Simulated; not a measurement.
## Re (P6_3/mmc, 2 atoms in the cell): from the cell to its phonons

Wanted: phonon frequencies of Re (P6_3/mmc, 2 atoms in the cell) and what follows from them.

Calculated with an electronic-structure code; DFT PBEsol, scalar-relativistic, plane waves, PAW; PAW set soft_1.

## (1) Starting point

Symmetry: P6_3/mmc, No. 194, hexagonal system. Conventional cell: a = 2.761 Å, b = 2.761 Å, c = 4.458 Å, α = 90.00°, β = 90.00°, γ = 120.00°. Re has 12 Re at 2.74 to 2.76 Å nearest.

## (2) Bringing the structure to rest

Harmonic phonons are second derivatives at a point where the forces vanish, and they are wanted at zero stress, so atoms and cell are relaxed first.

The input, input.yaml:

```yaml
crystal:
  lattice:
    - [2.7608, 0.0, 0.0]
    - [-1.3804, 2.3909229348, 0.0]
    - [0.0, 0.0, 4.4582]
  atoms:
    - { symbol: Re, position: [0.3333333333, 0.6666666667, 0.25] }
    - { symbol: Re, position: [0.6666666667, 0.3333333333, 0.75] }
kpoints:
  mp_grid: { grid: [21, 21, 12] }
hamiltonian:
  xc: pbesol
  pseudopotentials: { kind: paw, paw: { folder: soft_1 }, xc_functional: pbe }
scf:
  occupations: { method: gaussian, width: 0.1 }
output:
  forces: true
  stress: true
  eigenvalues: true
relax:
  adjacent_minimum: "off"
  f_tol: 0.005
  max_steps: 80
  cell: { stress_tol: 0.05 }
```

Run with:

```console
> dft run input.yaml --threads 4 --pin off --max-ram 8192MiB --backend cpu --events-out ev --progress --plain --runs-dir out
```

Numbers of over 12 decimals in the logs are rounded to 6 here.

What it wrote:

```text
Engine: dft, x86_64-unknown-linux-gnu
Pseudopotentials: kind: paw
Pseudopotential: Re, paw, valence charge 15, recommended cutoff 420 eV (normal), soft_1/Re.paw
Functional definition: PBEsol
  exchange = pbesol_x
  correlation = pbesol_c
Crystal: 2 atoms, lattice volume = 29.428 Å³
Basis set: ecut = 420 eV, 573 PW (Γ), exchange–correlation on 40×40×60 points (8 copies of the dense FFT grid, shifted against one another)
Bands: 19, of which v1, the nominal top of the filled ones, is band 15 counted from 1 (14 counted from 0)
Symmetry: 24 space group operations
Space group: P63/mmc (ITA 194), of the structure as read, at distance tolerance 3.1e-5 Å
k-points: 336 of 5292
Non-local potential: Re, projectors of the file, l = 0: 3, l = 1: 2, l = 2: 2, l = 3: 1
PAW form: soft (Blöchl's): semilocal exchange-correlation on the pseudo side does not see the compensation charge
PAW frozen core: Re, regenerated for the run's functional, and the local potential with it (the file was generated under x = pbe(κ = 0.804, μ = 0.219515), c = pbe(β = 0.066725))
PAW one-centre angular grid: Re, 590 points (default); XC on 64 Gauss nodes
Initial density: superposition of atomic densities (chi_scale 0.1, normalization cell)
Initial wavefunctions: pseudopotential atomic-orbital guess
Functional: x = pbesol(κ = 0.804, μ = 0.123457), c = pbesol(β = 0.046)
SCF iter   1: F=—  HF=-21477.182302 eV  |F-HF|=—  |Δ(HF+E_count)|=         —  Δρ=6.27e-2  dr2=1.08e0  ethr=3.10e-3  ⟨swp⟩=4.7  Hψ=25540  notcnv=0
preconditioner: auto → none  [metal: Δε(μ)=0.008 eV  Ē_g=6.405 eV  σ=0.100 eV  W_gap=0.04  n_scr=8 (ndim 8)  ℏωp=25.6 eV  f_vac=0.000  D(μ)=1.50/eV (n_scr^D=22)  sad-step TF]
SCF iter   2: F=—  HF=-21476.890782 eV  |F-HF|=—  |Δ(HF+E_count)|=   2.92e-1  Δρ=3.66e-2  dr2=3.56e-1  ethr=3.10e-3  ⟨swp⟩=2.0  Hψ=10306  notcnv=0  defer=22
SCF iter   3: F=—  HF=-21476.754010 eV  |F-HF|=—  |Δ(HF+E_count)|=   1.37e-1  Δρ=1.76e-3  dr2=3.33e-4  ethr=1.19e-3  ⟨swp⟩=3.0  Hψ=12329  notcnv=0  defer=21
SCF iter   4: F=—  HF=-21476.754347 eV  |F-HF|=—  |Δ(HF+E_count)|=   3.37e-4  Δρ=1.82e-4  dr2=1.03e-5  ethr=1.11e-6  ⟨swp⟩=2.1  Hψ=9335  notcnv=0  defer=21
SCF iter   5: F=—  HF=-21476.754344 eV  |F-HF|=—  |Δ(HF+E_count)|=   3.17e-6  Δρ=2.94e-5  dr2=1.70e-7  ethr=3.43e-8  ⟨swp⟩=2.0  Hψ=8688  notcnv=0  defer=21
SCF iter   6: F=-21476.754344 eV  HF=-21476.754344 eV  |F-HF|=5.08e-9  |Δ(HF+E_count)|=   5.43e-9  Δρ=6.82e-6  dr2=1.03e-8  ethr=3.33e-10  ⟨swp⟩=4.7  Hψ=22572  notcnv=0
SCF 1 converged in 6 iterations: F = -21476.754344 eV  dr2 = 1.03e-8
  greatest PAW one-centre occupation: 0.999 electrons in one spin orbital (limit 2), on the Re atom at site 1 (counted from 0), in its partial waves of l = 0
relax step   1: F+E_penalty+E_count = -21476.75434398 eV  Δ(F+E_penalty+E_count) = +0.000e0 eV  max|allowed force component| = 7.401e-17 eV/Å  Δτ_max = 0.0000 Å  P = -4.189 GPa  Ω = 29.428 Å³  (6 SCF iters, dr2 threshold 1.00e-7 eV, accepted)
Crystal: 2 atoms, lattice volume = 28.311 Å³
Basis set: ecut = 420 eV, 549 PW (Γ), exchange–correlation on 40×40×60 points (8 copies of the dense FFT grid, shifted against one another)
Initial density: handed on by an earlier stage of this run
Initial wavefunctions: those handed on with the density
iter 1 solved again at ethr=5.46e-7 eV; its pass at ethr=3.10e-3 eV (dr2=1.64e-4 eV) is discarded
SCF iter   1: F=—  HF=-21476.730931 eV  |F-HF|=—  |Δ(HF+E_count)|=         —  Δρ=1.28e-3  dr2=1.75e-4  ethr=5.46e-7  ⟨swp⟩=2.1  Hψ=39020  notcnv=0
preconditioner: auto → none  [metal: Δε(μ)=0.006 eV  Ē_g=6.419 eV  σ=0.100 eV  W_gap=0.03  n_scr=8 (ndim 8)  ℏωp=26.1 eV  f_vac=0.000  D(μ)=1.51/eV (n_scr^D=22)]
SCF iter   2: F=—  HF=-21476.731163 eV  |F-HF|=—  |Δ(HF+E_count)|=   2.32e-4  Δρ=6.28e-4  dr2=3.64e-5  ethr=5.46e-7  ⟨swp⟩=1.0  Hψ=6384  notcnv=0
SCF iter   3: F=—  HF=-21476.731245 eV  |F-HF|=—  |Δ(HF+E_count)|=   8.24e-5  Δρ=4.28e-5  dr2=3.70e-7  ethr=1.21e-7  ⟨swp⟩=1.0  Hψ=6384  notcnv=0
iter 4 did not close the SCF: its close was put off for the readings that it lacked (scf_convergence_deferred on its scf_iter line)
SCF iter   4: F=-21476.731245 eV  HF=-21476.731245 eV  |F-HF|=7.02e-9  |Δ(HF+E_count)|=   8.89e-8  Δρ=7.44e-6  dr2=1.06e-8  ethr=1.23e-9  ⟨swp⟩=2.0  Hψ=11208  notcnv=0
iter 5 did not close the SCF: its close was put off for the readings that it lacked (scf_convergence_deferred on its scf_iter line)
SCF iter   5: F=-21476.731245 eV  HF=-21476.731245 eV  |F-HF|=1.60e-10  |Δ(HF+E_count)|=   3.59e-9  Δρ=2.23e-6  dr2=4.37e-10  ethr=3.54e-11  ⟨swp⟩=2.8  Hψ=11311  notcnv=0
SCF iter   6: F=-21476.731245 eV  HF=-21476.731245 eV  |F-HF|=1.82e-11  |Δ(HF+E_count)|=  7.28e-11  Δρ=2.83e-7  dr2=1.27e-11  ethr=1.46e-12  ⟨swp⟩=1.0  Hψ=19090  notcnv=0
SCF 2 converged in 6 iterations: F = -21476.731245 eV  dr2 = 1.27e-11
relax step   2: F+E_penalty+E_count = -21476.73124509 eV  Δ(F+E_penalty+E_count) = +2.310e-2 eV  max|allowed force component| = 6.014e-17 eV/Å  Δτ_max = 0.0000 Å  P = +11.533 GPa  Ω = 28.311 Å³  energy of the carried Pulay correction = +6.155e-4 eV  (6 SCF iters, dr2 threshold 2.00e-7 eV, rejected (line search))
Crystal: 2 atoms, lattice volume = 29.122 Å³
iter 1 solved again at ethr=3.66e-7 eV; its pass at ethr=3.10e-3 eV (dr2=1.10e-4 eV) is discarded
SCF iter   1: F=—  HF=-21476.758573 eV  |F-HF|=—  |Δ(HF+E_count)|=         —  Δρ=9.50e-4  dr2=1.03e-4  ethr=3.66e-7  ⟨swp⟩=2.3  Hψ=38398  notcnv=0
preconditioner: auto → none  [metal: Δε(μ)=0.014 eV  Ē_g=6.202 eV  σ=0.100 eV  W_gap=0.08  n_scr=8 (ndim 8)  ℏωp=25.7 eV  f_vac=0.000  D(μ)=1.58/eV (n_scr^D=22)]
SCF iter   2: F=—  HF=-21476.758697 eV  |F-HF|=—  |Δ(HF+E_count)|=   1.24e-4  Δρ=4.57e-4  dr2=2.02e-5  ethr=3.42e-7  ⟨swp⟩=1.0  Hψ=6384  notcnv=0
SCF iter   3: F=—  HF=-21476.758742 eV  |F-HF|=—  |Δ(HF+E_count)|=   4.43e-5  Δρ=4.51e-5  dr2=4.33e-7  ethr=6.73e-8  ⟨swp⟩=1.0  Hψ=6385  notcnv=0
SCF iter   4: F=—  HF=-21476.758742 eV  |F-HF|=—  |Δ(HF+E_count)|=   4.75e-7  Δρ=5.37e-6  dr2=5.59e-9  ethr=1.44e-9  ⟨swp⟩=2.0  Hψ=10967  notcnv=0
SCF iter   5: F=—  HF=-21476.758742 eV  |F-HF|=—  |Δ(HF+E_count)|=   1.67e-9  Δρ=1.64e-6  dr2=2.30e-10  ethr=1.86e-11  ⟨swp⟩=2.9  Hψ=11435  notcnv=0
SCF iter   6: F=-21476.758742 eV  HF=-21476.758742 eV  |F-HF|=1.46e-11  |Δ(HF+E_count)|=  2.91e-11  Δρ=2.07e-7  dr2=7.85e-12  ethr=1.00e-12  ⟨swp⟩=5.8  Hψ=28265  notcnv=0
SCF 3 converged in 6 iterations: F = -21476.758742 eV  dr2 = 7.85e-12
relax step   3: F+E_penalty+E_count = -21476.75874207 eV  Δ(F+E_penalty+E_count) = -4.398e-3 eV  max|allowed force component| = 1.295e-16 eV/Å  Δτ_max = 0.0000 Å  P = -0.200 GPa  Ω = 29.122 Å³  energy of the carried Pulay correction = +1.663e-4 eV  (6 SCF iters, accepted)
[...]
relax step   4: F+E_penalty+E_count = -21476.75875991 eV  Δ(F+E_penalty+E_count) = -1.784e-5 eV  max|allowed force component| = 1.018e-16 eV/Å  Δτ_max = 0.0000 Å  P = +0.005 GPa  Ω = 29.107 Å³  energy of the carried Pulay correction = +1.747e-4 eV  (6 SCF iters, dr2 threshold 1.29e-7 eV, accepted)
Initial wavefunctions: pseudopotential atomic-orbital guess (no wavefunctions were taken with the density)
iter 1 solved again at ethr=1.07e-8 eV; its pass at ethr=3.10e-3 eV (dr2=3.22e-6 eV) is discarded
SCF iter   1: F=—  HF=-21476.758584 eV  |F-HF|=—  |Δ(HF+E_count)|=         —  Δρ=2.81e-5  dr2=3.57e-8  ethr=1.07e-8  ⟨swp⟩=3.6  Hψ=45545  notcnv=0
SCF iter   2: F=—  HF=-21476.758585 eV  |F-HF|=—  |Δ(HF+E_count)|=   7.19e-7  Δρ=1.31e-5  dr2=6.76e-9  ethr=1.19e-10  ⟨swp⟩=2.7  Hψ=11488  notcnv=0
SCF iter   3: F=—  HF=-21476.758585 eV  |F-HF|=—  |Δ(HF+E_count)|=   1.26e-9  Δρ=1.14e-6  dr2=6.89e-11  ethr=2.25e-11  ⟨swp⟩=3.0  Hψ=11447  notcnv=0
iter 4 did not close the SCF: its close was put off for the readings that it lacked (scf_convergence_deferred on its scf_iter line)
SCF iter   4: F=-21476.758585 eV  HF=-21476.758585 eV  |F-HF|=3.64e-12  |Δ(HF+E_count)|=  6.55e-11  Δρ=2.09e-7  dr2=3.26e-12  ethr=1.00e-12  ⟨swp⟩=1.0  Hψ=6384  notcnv=0
iter 5 did not close the SCF: its close was put off for the readings that it lacked (scf_convergence_deferred on its scf_iter line)
SCF iter   5: F=-21476.758585 eV  HF=-21476.758585 eV  |F-HF|=3.64e-12  |Δ(HF+E_count)|=    0.00e0  Δρ=9.99e-9  dr2=2.72e-14  ethr=1.00e-12  ⟨swp⟩=1.0  Hψ=6384  notcnv=0
iter 6 did not close the SCF: its close was put off for the readings that it lacked (scf_convergence_deferred on its scf_iter line)
SCF iter   6: F=-21476.758585 eV  HF=-21476.758585 eV  |F-HF|=0.00e0  |Δ(HF+E_count)|=    0.00e0  Δρ=1.54e-9  dr2=3.27e-16  ethr=1.00e-12  ⟨swp⟩=1.0  Hψ=6384  notcnv=0
iter 7 did not close the SCF: its close was put off for the readings that it lacked (scf_convergence_deferred on its scf_iter line)
SCF iter   7: F=-21476.758585 eV  HF=-21476.758585 eV  |F-HF|=3.64e-12  |Δ(HF+E_count)|=  1.09e-11  Δρ=4.36e-10  dr2=4.74e-17  ethr=1.00e-12  ⟨swp⟩=1.0  Hψ=6384  notcnv=0
SCF iter   8: F=-21476.758585 eV  HF=-21476.758585 eV  |F-HF|=7.28e-12  |Δ(HF+E_count)|=  1.82e-11  Δρ=1.37e-10  dr2=3.86e-18  ethr=1.00e-12  ⟨swp⟩=1.7  Hψ=14602  notcnv=0
SCF 5 converged in 8 iterations: F = -21476.758585 eV  dr2 = 3.86e-18
relax step   5: F+E_penalty+E_count = -21476.75858492 eV  Δ(F+E_penalty+E_count) = +1.750e-4 eV  max|allowed force component| = 8.327e-17 eV/Å  Δτ_max = 0.0000 Å  P = +0.005 GPa  Ω = 29.107 Å³  stress off target by 7.41e-3 GPa  SCF on the basis re-selected at this cell (its energy is not comparable with the rows above)  (8 SCF iters)
basis re-selected at this cell: Δ(F+E_penalty+E_count) = +1.750e-4 eV, ΔP = +0.001 GPa vs the last step (what re-selecting the basis moved, of the pressure what is left beyond the Pulay correction that the steps carried, after the strain that the cell walked since its last selection, with what the two solves' SCF thresholds leave and, on support functions, any second-order correction that the steps lacked; it is no m [...]
SCF converged after 8 iterations
Free energy (F): -21476.758585 eV
Harris-Foulkes:  -21476.758585 eV  (|F-HF|=7.28e-12)
Internal energy: -21476.750683 eV  (E = F + TS)
E sigma→0 (E₀):  -21476.754634 eV
Entropy (-TS):   -0.007902 eV (-3.951 meV/atom)
Fermi energy:    24.153826 eV
--- Per-component energies (eV) ---
  E_band       = -137.823464
  E_kinetic    = 1047.652434
  E_local      = -1530.101603  (includes V_loc(G=0)·N_el)
  E_nonlocal   = 165.185750
  E_hartree    = 533.948142
  E_xc         = -709.159071
  E_vxc        = -580.902507  (∫ρ·V_xc dr)
  E_paw        = -17152.147762  (= ΣΔE_a)
  E_vpaw       = -307.553923  (= ΣTr[D̂ρ^β])
  E_aug_tail   = 0.000101  (compensation charges beyond the density's cutoff)
  E_ewald      = -3832.595326
  E_core_change = 0.466653  (= ΣΔE_core)
  E_smearing   = -0.007902  (= −TS)
  E_closure    = -0.000000  (closes the sum)
  Σ components = -21476.758585   (vs F -21476.758585, Δ=0.00e0)
--- Forces (eV/Å), atoms counted from 1 ---
  atom   1  Re     0.00000000     0.00000000     0.00000000
  atom   2  Re    -0.00000000    -0.00000000    -0.00000000
  max |Σ_I F_I| component: 2.78e-17 eV/Å
--- Stress (GPa, compression-positive) ---
        0.004398      -0.000000       0.000000
       -0.000000       0.004398       0.000000
        0.000000       0.000000       0.007412
  P = ⅓ Tr σ = 0.0054 GPa (0.054 kbar)
--- Band table (eV; the first three rows and the last of 336) ---
  k-point 0: bands = [... 11 lower, 22.5542, 22.5623, 23.4111, 23.4111, 24.3536, 24.3536, 24.8117, 27.5940]
  k-point 1: bands = [... 11 lower, 22.5090, 22.5107, 23.3562, 23.3562, 24.4772, 24.4772, 24.5635, 27.6066]
  k-point 2: bands = [... 11 lower, 22.4131, 22.4131, 23.2073, 23.2073, 23.9354, 24.8038, 24.8038, 27.6214]
  k-point 335: bands = [... 11 lower, 20.3816, 22.0031, 22.0031, 24.2263, 24.2263, 27.5826, 27.5826, 33.8436]
--- Relaxed structure (4 steps of the walk, 3 accepted, 1 SCFs on fresh bases) ---
  F+E_penalty+E_count = -21476.75858492 eV   max|allowed force component| = 8.327e-17 eV/Å   (the final SCF, on the basis selected at the relaxed cell)
  cell:  # Å, volume = 29.1066 Å³
    - [2.750970, 0, 0]
    - [-1.375485, 2.382410, 0]
    - [0, 0, 4.441078]
  atoms:
    - { symbol: Re, position: [0.333333, 0.666667, 0.250000] }
    - { symbol: Re, position: [0.666667, 0.333333, 0.75] }
```

Run time: 36 s. Hardware: 4 threads of Intel Xeon at 2.50GHz (Skylake/Cascade Lake), shared host; peak memory 0.49 GiB; 94 s of CPU time.

Relaxation path:

```
step  energy less that of the first step (eV)  largest force component (eV/Å)  pressure (GPa)  volume (Å³)
   1                                   0.0000                          0.0000           -4.19        29.43
   2                                   0.0231                          0.0000           11.53        28.31
   3                                  -0.0044                          0.0000           -0.20        29.12
   4                                  -0.0044                          0.0000            0.00        29.11
  5*                                  -0.0042                          0.0000            0.01        29.11
```

Relaxation steps marked * repeat the geometry before them on a plane-wave basis chosen anew for their cell, so energy and pressure can jump there. Relaxation step 2 was tried and not accepted.

The run keeps the 24 symmetry operations that it works with, so distortions that break them were not tested.

```
conventional cell, symmetrised  before  after  change
                         a (Å)   2.761  2.751  -0.4 %
                         b (Å)   2.761  2.751  -0.4 %
                         c (Å)   4.458  4.441  -0.4 %
              volume (Å³/atom)   14.71  14.55  -1.1 %
```

The relaxed structure:

```cif
data_structure
_symmetry_space_group_name_H-M 'P 1'
_symmetry_Int_Tables_number 1
_cell_length_a 2.7510
_cell_length_b 2.7510
_cell_length_c 4.4411
_cell_angle_alpha 90.000
_cell_angle_beta 90.000
_cell_angle_gamma 120.000
_cell_volume 29.11
loop_
_atom_site_label
_atom_site_type_symbol
_atom_site_fract_x
_atom_site_fract_y
_atom_site_fract_z
_atom_site_occupancy
Re1 Re 0.33333 0.66667 0.25000 1
Re2 Re 0.66667 0.33333 0.75000 1
```

Numbers from this step:

```yaml
pressure: 0.005403 GPa
volume_per_atom: 14.55 Å³
gap_on_the_k_mesh: 0 eV
```

In this step the volume went from 14.71 to 14.55 Å³/atom.

## (3) Relaxing to small forces for the phonons

Phonons need a cell at rest on their own settings, so the relaxation is repeated with tight tolerances on forces and stress on the k mesh and occupations of the first response run.

input.yaml, the sections that differ from step 2:

```yaml
crystal:
  lattice:
    - [2.7509700169, 0.0, 0.0]
    - [-1.3754850084, 2.3824099197, 0.0]
    - [0.0, 0.0, 4.4410778747]
  atoms:
    - { symbol: Re, position: [0.3333333333, 0.6666666667, 0.25] }
    - { symbol: Re, position: [0.6666666667, 0.3333333333, 0.75] }
scf:
  occupations: { method: methfessel_paxton, width: 0.2 }
relax:
  adjacent_minimum: "off"
  f_tol: 0.001
  max_steps: 60
  cell: { stress_tol: 0.01 }
# kpoints, hamiltonian, output: as in step 2
```

What it wrote:

```text
[...]
Crystal: 2 atoms, lattice volume = 29.107 Å³
Basis set: ecut = 420 eV, 573 PW (Γ), exchange–correlation on 40×40×60 points (8 copies of the dense FFT grid, shifted against one another)
Bands: 19, of which v1, the nominal top of the filled ones, is band 15 counted from 1 (14 counted from 0)
Symmetry: 24 space group operations
[...]
k-points: 336 of 5292
[...]
k-point 335: bands = [... 11 lower, 20.3829, 22.0044, 22.0044, 24.2273, 24.2273, 27.5847, 27.5847, 33.8460]
--- Relaxed structure (3 steps of the walk, 2 accepted, 1 SCFs on fresh bases) ---
[...]
cell:  # Å, volume = 29.1050 Å³
    - [2.750788, -2.8865535784071656e-11, 0]
    - [-1.375394, 2.382252, 0]
    - [0, 0, 4.441429]
  atoms:
    - { symbol: Re, position: [0.333333, 0.666667, 0.250000] }
    - { symbol: Re, position: [0.666667, 0.333333, 0.750000] }
[key lines of the parts left out:]
SCF converged after 4 iterations
Free energy (F): -21476.754428 eV
Fermi energy:    24.153564 eV
P = ⅓ Tr σ = -0.0004 GPa (-0.004 kbar)
```

Run time: 26 s. Hardware: 4 threads; peak memory 0.49 GiB; 68 s of CPU time.

Little changed from the start: no atom moved by 0.005 Å and no cell edge by 0.1 %.

This step gave:

| Quantity | Value |
| --- | --- |
| pressure | -4.47e-4 GPa |

The forces vanish by symmetry and the pressure is 0.000 GPa, within the tolerances set. The cell now holds 14.55 Å³/atom.

(Part 1 of 2 ends here.)

[Logs are printed without paths, hosts, clocks, repeated set-up lines and the standing remarks that a program may print on its own settings, such as how far it seeks lower states.]

[Hosts, paths, dates, database ids (printed as entryN), source tags and the programs' standing remarks are cut or masked in the printed files.]
